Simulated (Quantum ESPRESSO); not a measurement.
# The valence band of TiS2 as photoemission sees it, part 2 of 3

Aim: the valence spectrum of TiS2 from He I to hard X-rays, and which orbitals make each feature.

Quantum ESPRESSO 7.5; DFT, PBE, plane waves, ultrasoft GBRV pseudopotentials, scalar-relativistic (the session's first sound run).

So far. Step 5 (The base run: bands): Of the bands kept, 3 cross the Fermi level on this path. Step 6 (With a Hubbard U: self-consistent run): At this level the gap is 0.53 eV on the k-mesh of the self-consistent run, which can miss the band edges.

The database entry behind the starting cell is an old determination (1949), so it need not match the best structure at ambient conditions.

**9. With a Hubbard U: bands**

bands.in

```
&control
  calculation = 'bands'
  prefix = 'pes'
  outdir = './tmp'
  pseudo_dir = './pp'
  verbosity = 'high'
/
&system
  ibrav = 0
  nat = 3
  ntyp = 2
  ecutwfc = 40.0
  ecutrho = 200.0
  occupations = 'smearing'
  nbnd = 22
  smearing = 'fd'
  degauss = 0.00147
/
&electrons
  conv_thr = 1.8e-08
  mixing_beta = 0.5
  electron_maxstep = 120
  diago_full_acc = .true.
/
ATOMIC_SPECIES
Ti 47.8670 ti_pbe_v1.4.uspp.F.UPF
S 32.0600 s_pbe_v1.4.uspp.F.UPF
CELL_PARAMETERS angstrom
 3.412000000 0.000000000 0.000000000
 -1.706000000 2.954878678 0.000000000
 0.000000000 0.000000000 5.695000000
ATOMIC_POSITIONS crystal
Ti 0.000000000 0.000000000 0.000000000
S 0.666666667 0.333333333 0.750000000
S 0.333333333 0.666666667 0.250000000
K_POINTS crystal
93
 0.00000000 0.00000000 0.00000000 1
 0.05000000 0.00000000 0.00000000 1
 0.10000000 0.00000000 0.00000000 1
 0.15000000 0.00000000 0.00000000 1
 0.20000000 0.00000000 0.00000000 1
 0.25000000 0.00000000 0.00000000 1
 ! [... 85 more points ...]
 0.33333300 0.33333300 0.05000000 1
 0.33333300 0.33333300 0.00000000 1
HUBBARD (ortho-atomic)
U Ti-3d 4
```

On the command line:

```
$ OMP_NUM_THREADS=1 mpirun -n 4 pw.x -nk 4 -in bands.in > bands.out
```

Wall time 9.2 s (4 MPI ranks of Intel Xeon Platinum 8488C (Sapphire Rapids), shared host).

Numbers from this step:

| Quantity | Value |
| --- | --- |
| gap on the path | 0.5252 eV |
| least direct gap on the path | 0.9924 eV |
| valence top on path | 0 eV |

The electronic bands at the labelled points (eV, zero at the valence-band maximum; v1 is the highest filled band, c1 the lowest empty one):

```
    point     v4     v3     v2     v1    c1    c2    c3    c4
        Γ  -2.88  -0.08   0.00   0.00  0.99  0.99  1.51  3.28
  halfway  -2.97  -2.76  -1.20  -0.81  0.96  1.92  2.11  3.08
        M  -2.83  -2.75  -2.72  -1.69  0.70  1.97  2.43  3.36
  halfway  -2.98  -2.92  -2.68  -2.35  1.40  1.93  2.33  3.00
        K  -4.13  -2.68  -2.68  -2.46  1.76  2.18  2.18  2.68
  halfway  -3.38  -2.72  -2.04  -0.90  1.31  1.91  2.26  2.55
        Γ  -2.88  -0.08   0.00   0.00  0.99  0.99  1.51  3.28
  halfway  -2.86  -1.16  -0.09  -0.09  0.99  0.99  1.85  3.41
        A  -2.84  -2.49  -0.17  -0.17  0.99  0.99  2.00  3.55
  halfway  -2.78  -2.54  -1.39  -1.15  0.95  1.99  2.22  2.78
        L  -2.92  -2.83  -1.38  -1.34  0.53  1.93  2.39  3.20
  halfway  -3.05  -2.96  -2.28  -1.73  1.15  2.03  2.24  2.92
        H  -3.96  -3.13  -2.31  -2.31  1.78  1.98  1.98  3.29
  halfway  -2.77  -2.36  -2.03  -1.39  1.46  1.64  2.30  2.78
        A  -2.84  -2.49  -0.17  -0.17  0.99  0.99  2.00  3.55
jump to L  -2.92  -2.83  -1.38  -1.34  0.53  1.93  2.39  3.20
  halfway  -2.92  -2.84  -1.90  -1.53  0.64  1.95  2.41  3.40
        M  -2.83  -2.75  -2.72  -1.69  0.70  1.97  2.43  3.36
jump to H  -3.96  -3.13  -2.31  -2.31  1.78  1.98  1.98  3.29
  halfway  -4.22  -2.75  -2.48  -2.48  1.77  2.05  2.05  2.99
        K  -4.13  -2.68  -2.68  -2.46  1.76  2.18  2.18  2.68
```

At this level the gap is 0.53 eV on the path.

On this path the gap is indirect, 0.53 eV, with the valence top at Γ and the conduction bottom at L. The least direct gap is 0.99 eV.

**10. With PBEsol: self-consistent run**

This step: DFT, PBEsol, plane waves, ultrasoft GBRV pseudopotentials, scalar-relativistic (Quantum ESPRESSO 7.5).

The run is repeated with PBEsol on the same cell, to see how much the levels hang on the functional.

scf.in

```
&control
  calculation = 'scf'
  prefix = 'pes'
  outdir = './tmp'
  pseudo_dir = './pp'
  tprnfor = .true.
  tstress = .true.
/
&system
  ibrav = 0
  nat = 3
  ntyp = 2
  ecutwfc = 40.0
  ecutrho = 200.0
  occupations = 'smearing'
  nbnd = 22
  smearing = 'fd'
  degauss = 0.00147
/
&electrons
  conv_thr = 1.8e-08
  mixing_beta = 0.5
  electron_maxstep = 120
/
ATOMIC_SPECIES
Ti 47.8670 ti_pbesol_v1.4.uspp.F.UPF
S 32.0600 s_pbesol_v1.4.uspp.F.UPF
CELL_PARAMETERS angstrom
 3.412000000 0.000000000 0.000000000
 -1.706000000 2.954878678 0.000000000
 0.000000000 0.000000000 5.695000000
ATOMIC_POSITIONS crystal
Ti 0.000000000 0.000000000 0.000000000
S 0.666666667 0.333333333 0.750000000
S 0.333333333 0.666666667 0.250000000
K_POINTS automatic
12 12 6 0 0 0
```

On the command line:

```
$ OMP_NUM_THREADS=1 mpirun -n 4 pw.x -nk 4 -in scf.in > scf.out
```

Elapsed: 11 s, on 4 MPI ranks.

This step gave:

```
free energy  : -2278.4538 eV
Fermi energy : 7.722 eV
pressure     : -3.585 GPa
```

The run ends at a pressure of -3.58 GPa, with forces up to 0.29 eV/Å.

**11. With PBEsol: levels for the DOS**

nscf.in

```
&control
  calculation = 'nscf'
  prefix = 'pes'
  outdir = './tmp'
  pseudo_dir = './pp'
  verbosity = 'high'
/
&system
  ibrav = 0
  nat = 3
  ntyp = 2
  ecutwfc = 40.0
  ecutrho = 200.0
  occupations = 'smearing'
  nbnd = 22
  smearing = 'fd'
  degauss = 0.00147
/
&electrons
  conv_thr = 1.8e-08
  mixing_beta = 0.5
  electron_maxstep = 120
  diago_full_acc = .true.
/
ATOMIC_SPECIES
Ti 47.8670 ti_pbesol_v1.4.uspp.F.UPF
S 32.0600 s_pbesol_v1.4.uspp.F.UPF
CELL_PARAMETERS angstrom
 3.412000000 0.000000000 0.000000000
 -1.706000000 2.954878678 0.000000000
 0.000000000 0.000000000 5.695000000
ATOMIC_POSITIONS crystal
Ti 0.000000000 0.000000000 0.000000000
S 0.666666667 0.333333333 0.750000000
S 0.333333333 0.666666667 0.250000000
K_POINTS automatic
12 12 8 0 0 0
```

On the command line:

```
$ OMP_NUM_THREADS=1 mpirun -n 4 pw.x -nk 4 -in nscf.in > nscf.out
```

Wall time 12 s (4 MPI ranks).

Numbers from this step:

```yaml
fermi_energy: 7.717 eV
```

**12. Projected DOS and spectra**

projwfc.in

```
&projwfc
  prefix = 'pes'
  outdir = './tmp'
  filpdos = 'pes'
  ngauss = 0
  degauss = 0.00735
  DeltaE = 0.05
  Emin = -20.28
  Emax = 19.72
/
```

On the command line:

```
$ OMP_NUM_THREADS=1 mpirun -n 4 projwfc.x -nk 4 -in projwfc.in > projwfc.out
```

Wall time 1.6 s (4 MPI ranks).

Numbers from this step:

```
zero of energy                                 : Fermi level
share of occupied states in no projected shell : 0.012 of the occupied states in the window
DOS at the Fermi level                         : 0.4823 states/eV/cell
```

This run's widths, added to any smearing of the DOS itself: Gaussian 0.1 eV, Lorentzian 0.2 eV. The intensity by binding energy, zero at the Fermi level; values in % of the maximum within 13 eV:

```
binding energy (eV)  21.2 eV  60 eV  1486.7 eV  8047.8 eV  9251.7 eV
                 -1    0.633  0.557      0.237     0.0753     0.0702
                  0     4.66   4.53       1.39      0.347      0.314
                  1     22.3   18.2       8.16       2.03       1.83
                  2     37.8   32.1       13.8       3.85       3.53
                  3     57.0   53.5       18.1       4.82       4.41
                  4     32.6   26.7       13.3       4.49       4.21
                  5     18.3   14.8       7.82       2.98       2.84
                  6     1.22   1.05      0.554      0.237      0.227
                  7    0.488  0.458      0.291      0.166      0.162
                  8    0.281  0.305      0.269      0.197      0.195
                  9    0.186  0.273      0.356      0.310      0.308
                 10    0.133  0.364      0.684      0.652      0.651
                 11        -   1.10       2.60       2.58       2.58
                 12        -   38.6       95.8       95.8       95.8
                 13        -   5.42       15.8       16.1       16.2
                 14        -  0.556       1.47       1.48       1.48
                 15        -  0.188      0.419      0.412      0.412
```

Spectra as before, but with a recipe of its own (widths, and in some runs the light), which changes peak heights and what is resolved: Gaussian 0.1 eV, Lorentzian 0.2 eV plus 0 times the binding energy, unpolarised light, analyser at 54.7°, Fermi edge at 300 K; some photon energies differ too.

The two runs compared:

```
                               quantity  this run  base run  difference
DOS at the Fermi level (states/eV/cell)    0.4823    0.4293      0.0530
```

**13. With PBEsol: bands**

bands.in, as its differences from that of step 9:

```diff
@@ -25,4 +25,4 @@
 ATOMIC_SPECIES
-Ti 47.8670 ti_pbe_v1.4.uspp.F.UPF
-S 32.0600 s_pbe_v1.4.uspp.F.UPF
+Ti 47.8670 ti_pbesol_v1.4.uspp.F.UPF
+S 32.0600 s_pbesol_v1.4.uspp.F.UPF
 CELL_PARAMETERS angstrom
@@ -46,3 +46 @@
  0.33333300 0.33333300 0.00000000 1
-HUBBARD (ortho-atomic)
-U Ti-3d 4
```

On the command line:

```
$ OMP_NUM_THREADS=1 mpirun -n 4 pw.x -nk 4 -in bands.in > bands.out
```

The job ended after 9.3 s (4 MPI ranks).

Electronic bands along the path, in eV, zero at the Fermi level; # counts the bands kept:

```
    point     #5     #6     #7     #8     #9   #10   #11   #12
        Γ  -2.76   0.00   0.10   0.10   0.48  0.48  0.88  3.48
  halfway  -2.91  -2.58  -1.23  -0.78   0.43  1.44  1.59  3.39
        M  -2.91  -2.66  -2.61  -1.57   0.20  1.52  1.92  3.69
  halfway  -2.98  -2.87  -2.60  -2.27   0.90  1.58  1.83  3.17
        K  -4.11  -2.64  -2.64  -2.34   1.14  1.79  1.79  2.98
  halfway  -3.29  -2.61  -1.99  -0.90   0.69  1.53  1.73  2.85
        Γ  -2.76   0.00   0.10   0.10   0.48  0.48  0.88  3.48
  halfway  -2.73  -1.19   0.01   0.01   0.47  0.47  1.32  3.63
        A  -2.71  -2.47  -0.08  -0.08   0.46  0.46  1.49  3.78
  halfway  -2.63  -2.61  -1.34  -1.19   0.41  1.52  1.95  2.91
        L  -2.80  -2.79  -1.24  -1.24  -0.08  1.52  1.89  3.38
  halfway  -2.94  -2.94  -2.15  -1.63   0.58  1.58  1.72  3.17
        H  -3.84  -3.04  -2.18  -2.18   1.16  1.46  1.46  3.67
  halfway  -2.73  -2.35  -2.06  -1.31   0.89  1.21  1.99  3.01
        A  -2.71  -2.47  -0.08  -0.08   0.46  0.46  1.49  3.78
jump to L  -2.80  -2.79  -1.24  -1.24  -0.08  1.52  1.89  3.38
  halfway  -2.89  -2.71  -1.88  -1.40   0.11  1.52  1.91  3.61
        M  -2.91  -2.66  -2.61  -1.57   0.20  1.52  1.92  3.69
jump to H  -3.84  -3.04  -2.18  -2.18   1.16  1.46  1.46  3.67
  halfway  -4.13  -2.64  -2.39  -2.39   1.15  1.60  1.60  3.32
        K  -4.11  -2.64  -2.64  -2.34   1.14  1.79  1.79  2.98
```

Of the bands kept, 3 cross the Fermi level on this path.

**14. Another Hubbard U: self-consistent run**

This step: DFT, PBE+U, plane waves, ultrasoft GBRV pseudopotentials, scalar-relativistic (Quantum ESPRESSO 7.5).

U isn't known exactly, so another value shows how far the peaks follow it.

scf.in, as its differences from that of step 10:

```diff
@@ -25,4 +25,4 @@
 ATOMIC_SPECIES
-Ti 47.8670 ti_pbesol_v1.4.uspp.F.UPF
-S 32.0600 s_pbesol_v1.4.uspp.F.UPF
+Ti 47.8670 ti_pbe_v1.4.uspp.F.UPF
+S 32.0600 s_pbe_v1.4.uspp.F.UPF
 CELL_PARAMETERS angstrom
@@ -37 +37,3 @@
 12 12 6 0 0 0
+HUBBARD (ortho-atomic)
+U Ti-3d 7.2
```

On the command line:

```
$ OMP_NUM_THREADS=1 mpirun -n 4 pw.x -nk 4 -in scf.in > scf.out
```

Run time: 13 s. Hardware: 4 MPI ranks; 53 s of CPU time.

This step gave:

* free energy: -2276.5511 eV
* Fermi energy: 8.842 eV
* pressure: 7.711 GPa
* gap on the k-mesh: 1.373 eV

The run ends at a pressure of 7.71 GPa, with forces up to 0.18 eV/Å.

**15. Another Hubbard U: levels for the DOS**

nscf.in, as its differences from that of step 11:

```diff
@@ -25,4 +25,4 @@
 ATOMIC_SPECIES
-Ti 47.8670 ti_pbesol_v1.4.uspp.F.UPF
-S 32.0600 s_pbesol_v1.4.uspp.F.UPF
+Ti 47.8670 ti_pbe_v1.4.uspp.F.UPF
+S 32.0600 s_pbe_v1.4.uspp.F.UPF
 CELL_PARAMETERS angstrom
@@ -37 +37,3 @@
 12 12 8 0 0 0
+HUBBARD (ortho-atomic)
+U Ti-3d 7.2
```

On the command line:

```
$ OMP_NUM_THREADS=1 mpirun -n 4 pw.x -nk 4 -in nscf.in > nscf.out
```

Run time: 12 s. Hardware: 4 MPI ranks.

**16. Projected DOS and spectra**

projwfc.in, as its differences from that of step 12:

```diff
@@ -7,4 +7,4 @@
   DeltaE = 0.05
-  Emin = -20.28
-  Emax = 19.72
+  Emin = -19.16
+  Emax = 20.84
 /
```

On the command line:

```
$ OMP_NUM_THREADS=1 mpirun -n 4 projwfc.x -nk 4 -in projwfc.in > projwfc.out
```

Wall time 1.7 s (4 MPI ranks).

This step gave:

```
zero of energy                                 : valence-band maximum
gap from the DOS mesh                          : 1.372 eV
share of occupied states in no projected shell : 0.0125 of the occupied states in the window
```

This run's widths, added to any smearing of the DOS itself: Gaussian 0.3 eV, Lorentzian 0.05 eV. Table of intensity by binding energy, zero at the valence-band maximum; values in % of the maximum within 13 eV:

```
binding energy (eV)  21.2 eV   60 eV  100 eV  1486.7 eV  5414.7 eV
                 -1    0.150   0.109   0.130     0.0490     0.0192
                  0     3.22    1.71    2.43       1.03      0.311
                  1     19.6    12.4    15.9       6.12       1.98
                  2     34.2    24.1    29.1       10.6       3.72
                  3     89.3    88.3    88.8       20.9       6.68
                  4     32.4    23.5    28.2       11.0       4.67
                  5     17.1    11.3    14.3       6.32       3.00
                  6    0.304   0.231   0.273      0.116     0.0582
                  7    0.120   0.102   0.118     0.0607     0.0381
                  8   0.0686  0.0695  0.0802     0.0562     0.0434
                  9   0.0452  0.0640  0.0737     0.0743     0.0660
                 10   0.0323  0.0879   0.101      0.140      0.135
                 11        -   0.263   0.303      0.510      0.506
                 12        -    47.4    54.3       95.8       95.8
                 13        -    6.11    7.41       14.5       14.7
                 14        -   0.526   0.633       1.26       1.30
                 15        -  0.0537  0.0629      0.103      0.102
```

Spectra as before, but with a recipe of its own (widths, and in some runs the light), which changes peak heights and what is resolved: Gaussian 0.3 eV, Lorentzian 0.05 eV plus 0 times the binding energy, unpolarised light, analyser at 90°, Fermi edge at 20 K; some photon energies differ too.

**17. Another Hubbard U: bands**

bands.in, as its differences from that of step 13:

```diff
@@ -25,4 +25,4 @@
 ATOMIC_SPECIES
-Ti 47.8670 ti_pbesol_v1.4.uspp.F.UPF
-S 32.0600 s_pbesol_v1.4.uspp.F.UPF
+Ti 47.8670 ti_pbe_v1.4.uspp.F.UPF
+S 32.0600 s_pbe_v1.4.uspp.F.UPF
 CELL_PARAMETERS angstrom
@@ -46 +46,3 @@
  0.33333300 0.33333300 0.00000000 1
+HUBBARD (ortho-atomic)
+U Ti-3d 7.2
```

On the command line:

```
$ OMP_NUM_THREADS=1 mpirun -n 4 pw.x -nk 4 -in bands.in > bands.out
```

Elapsed: 9.3 s, on 4 MPI ranks.

This step gave:

```yaml
gap_on_the_path: 1.372 eV
least_direct_gap_on_the_path: 1.743 eV
valence_top_on_path: 1.00e-4 eV
```

The electronic bands at the labelled points (eV, zero at the valence-band maximum; v1 is the highest filled band, c1 the lowest empty one):

```
    point     v4     v3     v2     v1    c1    c2    c3    c4
        Γ  -2.93  -0.06   0.00   0.00  1.74  1.74  2.40  3.33
  halfway  -2.95  -2.85  -1.12  -0.77  1.72  2.72  2.81  3.11
        M  -2.81  -2.74  -2.73  -1.72  1.44  2.55  2.99  3.52
  halfway  -3.02  -2.86  -2.65  -2.35  2.14  2.19  2.88  3.30
        K  -4.09  -2.66  -2.66  -2.49  2.31  2.31  2.65  3.18
  halfway  -3.40  -2.74  -2.02  -0.81  2.13  2.46  2.62  3.15
        Γ  -2.93  -0.06   0.00   0.00  1.74  1.74  2.40  3.33
  halfway  -2.91  -1.10  -0.09  -0.09  1.76  1.76  2.67  3.44
        A  -2.90  -2.48  -0.17  -0.17  1.77  1.77  2.80  3.55
  halfway  -2.87  -2.40  -1.38  -1.05  1.72  2.31  2.80  2.92
        L  -2.96  -2.81  -1.41  -1.35  1.37  2.35  3.10  3.54
  halfway  -3.08  -2.92  -2.32  -1.74  1.98  2.41  3.00  3.26
        H  -4.00  -3.15  -2.35  -2.35  2.70  2.79  2.79  3.13
  halfway  -2.80  -2.25  -1.93  -1.38  2.26  2.29  2.49  2.70
        A  -2.90  -2.48  -0.17  -0.17  1.77  1.77  2.80  3.55
jump to L  -2.96  -2.81  -1.41  -1.35  1.37  2.35  3.10  3.54
  halfway  -2.90  -2.89  -1.87  -1.56  1.41  2.46  3.08  3.65
        M  -2.81  -2.74  -2.73  -1.72  1.44  2.55  2.99  3.52
jump to H  -4.00  -3.15  -2.35  -2.35  2.70  2.79  2.79  3.13
  halfway  -4.24  -2.78  -2.49  -2.49  2.52  2.52  2.68  3.17
        K  -4.09  -2.66  -2.66  -2.49  2.31  2.31  2.65  3.18
```

On this path the gap is indirect, 1.37 eV, with the valence top at Γ and the conduction bottom at L. The least direct gap is 1.74 eV.

**18. Other settings: self-consistent run: diagonalization = "rmm-davidson"**

This step: DFT, PBE, plane waves, ultrasoft GBRV pseudopotentials, scalar-relativistic; changed: diagonalization = "rmm-davidson" (Quantum ESPRESSO 7.5).

Some settings are changed to see whether the read-outs move.

scf.in, as its differences from that of step 14:

```diff
@@ -23,2 +23,3 @@
   electron_maxstep = 120
+  diagonalization = 'rmm-davidson'
 /
@@ -37,3 +38 @@
 12 12 6 0 0 0
-HUBBARD (ortho-atomic)
-U Ti-3d 7.2
```

On the command line:

```
$ OMP_NUM_THREADS=1 mpirun -n 4 pw.x -nk 4 -in scf.in > scf.out
```

It took 10 s on 4 MPI ranks.

This step gave:

```
free energy  : -2282.1044 eV
Fermi energy : 7.816 eV
pressure     : 0.385 GPa
```

Against step 2 (now other solver), the free energy stays within 0.05 meV an atom and the pressure goes from 0.416 GPa to 0.385 GPa. The two runs end at the same energy.

**19. Other settings: levels for the DOS: diagonalization = "rmm-davidson"**

nscf.in, as its differences from that of step 15:

```diff
@@ -22,2 +22,3 @@
   electron_maxstep = 120
+  diagonalization = 'rmm-davidson'
   diago_full_acc = .true.
@@ -37,3 +38 @@
 12 12 8 0 0 0
-HUBBARD (ortho-atomic)
-U Ti-3d 7.2
```

On the command line:

```
$ OMP_NUM_THREADS=1 mpirun -n 4 pw.x -nk 4 -in nscf.in > nscf.out
```

Run time: 12 s. Hardware: 4 MPI ranks.

Numbers from this step:

- Fermi energy: 7.810 eV

**20. Projected DOS and spectra: diagonalization = "rmm-davidson"**

projwfc.in, as its differences from that of step 16:

```diff
@@ -7,4 +7,4 @@
   DeltaE = 0.05
-  Emin = -19.16
-  Emax = 20.84
+  Emin = -20.19
+  Emax = 19.81
 /
```

On the command line:

```
$ OMP_NUM_THREADS=1 mpirun -n 4 projwfc.x -nk 4 -in projwfc.in > projwfc.out
```

The job ended after 1.7 s (4 MPI ranks; 6.2 s of CPU time).

Numbers from this step:

```
zero of energy                                 : Fermi level
share of occupied states in no projected shell : 0.0117 of the occupied states in the window
DOS at the Fermi level                         : 0.4304 states/eV/cell
```

[end of part 2 of 3]

[Logs are printed without paths, hosts, clocks, repeated set-up lines and the standing remarks that a program may print on its own settings, such as how far it seeks lower states.]

[Hosts, paths, dates, database ids (printed as entryN), source tags and the programs' standing remarks are cut or masked in the printed files.]

[Maps of the electrostatic potential energy from the unnamed code leave out the sawtooth potential of an applied field or a dipole correction, so their vacuum need not be flat; work functions include it.]

[Peak lists hold at most the 14 tallest peaks of each spectrum; further lines can be left out.]
